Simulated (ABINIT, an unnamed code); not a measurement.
# Quasiparticle gap of LiCl (P6_3mc) in ABINIT, part 3 of 3

Aim: the G0W0 gap of LiCl (P6_3mc) on LDA, step by step.

ABINIT 10.8.3; LDA and many-body steps on it, plane waves. Known limits of the many-body steps: not at the basis limit; coarse k mesh.

So far. Step 3 (Bands along the symmetry lines): The gap is 5.518 eV, as in the run before at this level. Step 4 (Empty states on the mesh, 3×3×2 mesh, 74 bands): On this mesh the gap is 5.518 eV.

### 5. Screening, 3×3×2 mesh, 68 bands, screening to 98 eV

The RPA dielectric matrix is built and inverted for each q.

This step: RPA screening on LDA, plane waves, norm-conserving pseudopotentials.

Contents of run.abi:

```
acell 3*1.0 Angstrom
rprim 
  3.924882208329 0.000000000018 0.000000000000
  -1.962441104180 3.399047699266 0.000000000000
  0.000000000000 0.000000000000 6.357161000000
ntypat 2
znucl 3 17
natom 4
typat 1 1 2 2
xred 
  0.666666666667 0.333333333333 0.876017000000
  0.333333333333 0.666666666667 0.376017000000
  0.666666666667 0.333333333333 0.498984000000
  0.333333333333 0.666666666667 0.998984000000
pp_dirpath "pseudos"
pseudos "Li.upf, Cl.upf"
ecut 33
ngkpt 3 3 2
nshiftk 1
shiftk 0 0 0
kptopt 1
chksymbreak 0
istwfk *1
occopt 1
irdwfk 1
optdriver 3
nband 68
ecuteps 3.6
inclvkb 2
awtr 1
symchi 1
indata_prefix "in"
outdata_prefix "out"
tmpdata_prefix "tmp"
```

On the command line:

```
OMP_NUM_THREADS=1 mpirun -n 4 abinit run.abi > log
```

Numbers of over 12 decimals in the logs are rounded to 6 here.

What it wrote:

```text
.Version 10.8.3 of ABINIT. v10.8.2 released Aug 2026.

 Symmetries : space group P6_3 m c (#186); Bravais hP (primitive hexag.)
[... echo of the input left out ...]
== DATASET  1 ==================================================================
-   mpi_nproc: 4, omp_nthreads: 1 (-1 if OMP is not activated)

--- !DatasetInfo
iteration_state: {dtset: 1, }
dimensions: {natom: 4, nkpt: 6, mband: 68, nsppol: 1, nspinor: 1, nspden: 1, mpw: 5228, }
cutoff_energies: {ecut:  33.0, pawecutdg:  -1.0, }
electrons: {nelect:   2.00000000E+01, charge:   0.00000000E+00, occopt:   1.00000000E+00, tsmear:   1.00000000E-02, }

 SCREENING: Calculation of the susceptibility and dielectric matrices

 Based on a program developped by R.W. Godby, V. Olevano, G. Onida, and L. Reining.
 Incorporated in ABINIT by V. Olevano, G.-M. Rignanese, and M. Torrent.
.Using double precision arithmetic ; gwpc =  8

[... cell and pseudopotentials left out ...]
--------------------------------------------------------------------------------

 ==== K-mesh for the wavefunctions ====
 Number of points in the irreducible wedge :     6
[... list of points left out ...]
 Together with 12 symmetry operations and time-reversal symmetry
 yields    18 points in the full Brillouin Zone.

 ==== Q-mesh for the screening function ====
 Number of points in the irreducible wedge :     6
[... list of points left out ...]
 Together with 12 symmetry operations and time-reversal symmetry
 yields    18 points in the full Brillouin Zone.

 setmesh: FFT mesh size selected  =    27x   27x   48
          total number of points  =        34992

 vcoul_init : cutoff-mode = AUXILIARY_FUNCTION
 q-points for optical limit:   1
     1)      0.000010    0.000020    0.000030

- screening: taking advantage of time-reversal symmetry
- Maximum band index for partially occupied states nbvw = 10
- Remaining bands to be divided among processors   nbcw = 58
- Number of bands treated by each node ~14

 Number of electrons calculated from density =   20.0000; Expected =   20.0000
 average of density, n =  0.034945
 r_s =    1.8975
 omega_plasma =   18.0322 [eV]

 calculating chi0 at frequencies [eV] :
  1    0.000000E+00    0.000000E+00
  2    0.000000E+00    1.803220E+01

--------------------------------------------------------------------------------
  q-point number  1        q = ( 0.000000, 0.000000, 0.000000) [r.l.u.]
--------------------------------------------------------------------------------
[... chi0 elements left out ...]
 For q-point:  0.000010 0.000020 0.000030
  dielectric constant =   2.4419
  dielectric constant without local fields =   2.8904

  Average fulfillment of the sum rule on Im[epsilon] for q-point    1 :     58.89  [%]
[... wings left out ...]
  q-point number  2        q = ( 0.333333, 0.000000, 0.000000) [r.l.u.]
--------------------------------------------------------------------------------
[... chi0 elements left out ...]
  Average fulfillment of the sum rule on Im[epsilon] for q-point    2 :     64.55  [%]

 [... 4 further q-points ...]
```

This step gave:

```
ε∞ with local fields, on this mesh, along the program's q direction : 2.442
the same without local fields                                       : 2.890
plasma frequency                                                    : 18.03 eV
plane waves in the screening matrix                                 : 185
```

Local fields lower ε∞ by 16 %. On a Γ-centred mesh this coarse the value itself is usually too large, while a short band sum pulls it down.

### 6. Self-energy, 3×3×2 mesh, 68 bands, screening to 98 eV

The self-energy is evaluated for the states that the input lists, and the levels follow from it, in one-shot runs by the linearised quasiparticle equation.

This step: G0W0 on LDA, plane waves, norm-conserving pseudopotentials.

run.abi: that of step 5 with these lines changed.

```diff
@@ -25,8 +25,15 @@
 irdwfk 1
-optdriver 3
+optdriver 4
 nband 68
+gwcalctyp 0
+ecutsigx 33
+symsigma 1
+nkptgw 1
+kptgw 
+  0.0000000000 0.0000000000 0.0000000000
+bdgw 
+  8 12
 ecuteps 3.6
-inclvkb 2
-awtr 1
-symchi 1
+irdscr 1
+ppmodel 1
 indata_prefix "in"
```

What it wrote:

```text
.Version 10.8.3 of ABINIT. v10.8.2 released Aug 2026.

 Symmetries : space group P6_3 m c (#186); Bravais hP (primitive hexag.)
[... echo of the input left out ...]
== DATASET  1 ==================================================================
-   mpi_nproc: 4, omp_nthreads: 1 (-1 if OMP is not activated)

--- !DatasetInfo
iteration_state: {dtset: 1, }
dimensions: {natom: 4, nkpt: 6, mband: 68, nsppol: 1, nspinor: 1, nspden: 1, mpw: 5228, }
cutoff_energies: {ecut:  33.0, pawecutdg:  -1.0, }
electrons: {nelect:   2.00000000E+01, charge:   0.00000000E+00, occopt:   1.00000000E+00, tsmear:   1.00000000E-02, }

 SIGMA: Calculation of the GW corrections

 Based on a program developped by R.W. Godby, V. Olevano, G. Onida, and L. Reining.
 Incorporated in ABINIT by V. Olevano, G.-M. Rignanese, and M. Torrent.
.Using double precision arithmetic ; gwpc =  8

[... cell and pseudopotentials left out ...]
--------------------------------------------------------------------------------

 ==== K-mesh for the wavefunctions ====
 Number of points in the irreducible wedge :     6
[... list of points left out ...]
 Together with 12 symmetry operations and time-reversal symmetry
 yields    18 points in the full Brillouin Zone.

 ==== Q-mesh for screening function ====
 Number of points in the irreducible wedge :     6
[... list of points left out ...]
 Together with 12 symmetry operations and time-reversal symmetry
 yields    18 points in the full Brillouin Zone.

 vcoul_init : cutoff-mode = AUXILIARY_FUNCTION
 q-points for optical limit:   1
     1)      0.000010    0.000020    0.000030
 setmesh: FFT mesh size selected  =    36x   36x   64
          total number of points  =        82944

 Number of electrons calculated from density =   20.0000; Expected =   20.0000
 average of density, n =  0.034945
 r_s =    1.8975
 omega_plasma =   18.0322 [eV]

 === KS Band Gaps ===
  >>>> For spin  1
   Minimum direct gap =   5.5178 [eV], located at k-point      :   0.0000  0.0000  0.0000
   Fundamental gap    =   5.5178 [eV], Top of valence bands at :   0.0000  0.0000  0.0000
                                       Bottom of conduction at :   0.0000  0.0000  0.0000
 SIGMA fundamental parameters:
 PLASMON POLE MODEL  1
 number of plane-waves for SigmaX                 5203
 number of plane-waves for SigmaC and W            185
 number of plane-waves for wavefunctions          5203
 number of bands                                    68
 number of independent spin polarizations            1
 number of spinorial components                      1
 number of k-points in IBZ                           6
 number of q-points in IBZ                           6
 number of symmetry operations                      12
 number of k-points in BZ                           18
 number of q-points in BZ                           18
 number of frequencies for dSigma/dE                 9
 frequency step for dSigma/dE [eV]                0.25
 number of omega for Sigma on real axis              0
 max omega for Sigma on real axis  [eV]           0.00
 zcut for avoiding poles [eV]                     0.10

 EPSILON^-1 parameters (SCR file):
 dimension of the eps^-1 matrix on file            185
 dimension of the eps^-1 matrix used               185
 number of plane-waves for wavefunctions          5203
 number of bands                                    68
 number of q-points in IBZ                           6
 number of frequencies                               2
 number of real frequencies                          1
 number of imag frequencies                          1

 matrix elements of self-energy operator (all in [eV])

 Perturbative Calculation

--- !SelfEnergy_ee
iteration_state: {dtset: 1, }
kpoint     : [   0.000,    0.000,    0.000, ]
spin       : 1
KS_gap     :    5.518
QP_gap     :    8.505
Delta_QP_KS:    2.987
data: !SigmaeeData |
     Band     E0 <VxcDFT>   SigX SigC(E0)      Z dSigC/dE  Sig(E)    E-E0       E
        8  -1.808 -14.293 -18.667   2.372   0.811  -0.233 -15.917  -1.623  -3.432
        9  -1.808 -14.293 -18.667   2.372   0.811  -0.233 -15.917  -1.623  -3.432
       10  -1.790 -14.304 -18.616   2.317   0.811  -0.233 -15.922  -1.618  -3.407
       11   3.728  -7.876  -3.504  -2.780   0.861  -0.162  -6.506   1.370   5.098
       12   6.014  -8.461  -3.676  -2.834   0.857  -0.167  -6.789   1.672   7.686

== END DATASET(S) ==============================================================
================================================================================

 -outvars: echo values of variables after computation  --------
           etotal      0.0000000000E+00
            nband          68
             nkpt           6
          spgroup         186
 [... the other variables as echoed above ...]

 Calculation completed.
```

This step gave:

| Item | Value |
| --- | --- |
| G0W0 gap on the points computed | 8.505 eV |
| starting gap on the mesh | 5.518 eV |
| k of the valence top | 0, 0, 0 |
| k of the conduction bottom | 0, 0, 0 |
| Z at the valence top | 0.811 |
| Z at the conduction bottom | 0.861 |
| least direct G0W0 gap on the computed points | 8.505 eV |

The gap on the mesh goes from 5.52 eV to 8.50 eV, a correction of +2.99 eV.

Limits: finite bands, cutoff and mesh; coarse k mesh. v1 is the top filled band, c1 the lowest empty one. Levels before and after the correction, in eV, zero at the valence-band top of each column:

```
           conduction bottom  valence top
Kohn-Sham               5.52         0.00
     G0W0               8.51         0.00
```

```
             level  energy (eV)
Kohn-Sham  Γ v3-v2       -0.019
Kohn-Sham     Γ v1        0.000
Kohn-Sham     Γ c1        5.518
Kohn-Sham     Γ c2        7.804
     G0W0  Γ v3-v2       -0.025
     G0W0     Γ v1        0.000
     G0W0     Γ c1        8.505
     G0W0     Γ c2       11.093
```

### 8. Results

```
LDA gap              : 5.52 eV, direct
G0W0 gap on the mesh : 8.50 eV
GW settings          : 3×3×2 mesh, 68 bands, screening to 98 eV, Godby-Needs plasmon pole
known limits         : not at the basis limit; coarse k mesh
```

What this shows: G0W0 moves the gap on the mesh from 5.52 eV to 8.50 eV (+2.99 eV), with Z of 0.81 and 0.86 at the edges. Local fields lower the RPA ε∞ on this mesh from 2.89 to 2.44; a Γ-centred mesh this coarse tends to raise both, most where the direct gap is narrow, while a short band sum lowers them. Only 1 of the mesh's irreducible points was corrected, so a valley elsewhere could overtake. The dearest step here is «bands along the symmetry lines». Bands and cutoff are finite, so the gap is not at the basis limit. The miss can reach some tenths of an eV and take either sign; the mesh is an error of its own. In the G0W0 run levels were corrected at 1 k point alone, so a gap called «on the mesh» is the least over those, and an edge elsewhere would be missed. The 3×3×2 mesh is coarse for this cell, which bears on the long-range parts of exchange and screening.

[Paths, hosts, dates, memory and timing lines, banners, echoed tables and standing remarks are left out of the program output.]

[Logs are printed without paths, hosts, clocks, repeated set-up lines and the standing remarks that a program may print on its own settings, such as how far it seeks lower states.]

[Runs of the session that timed out or met a known fault of the program may be left out.]

[Hosts, paths, dates, database ids (printed as entryN), source tags and the programs' standing remarks are cut or masked in the printed files.]

[G0W0 gaps are taken among the corrected bands and points alone; a level outside them can change the order at an edge.]

[Where the unnamed code stands beside ABINIT at settings called matched, ABINIT's density can come from a denser mesh and the files from another edition; pairs whose starting gaps differed by over 0.03 eV were left out, so agreement reads better than it is.]
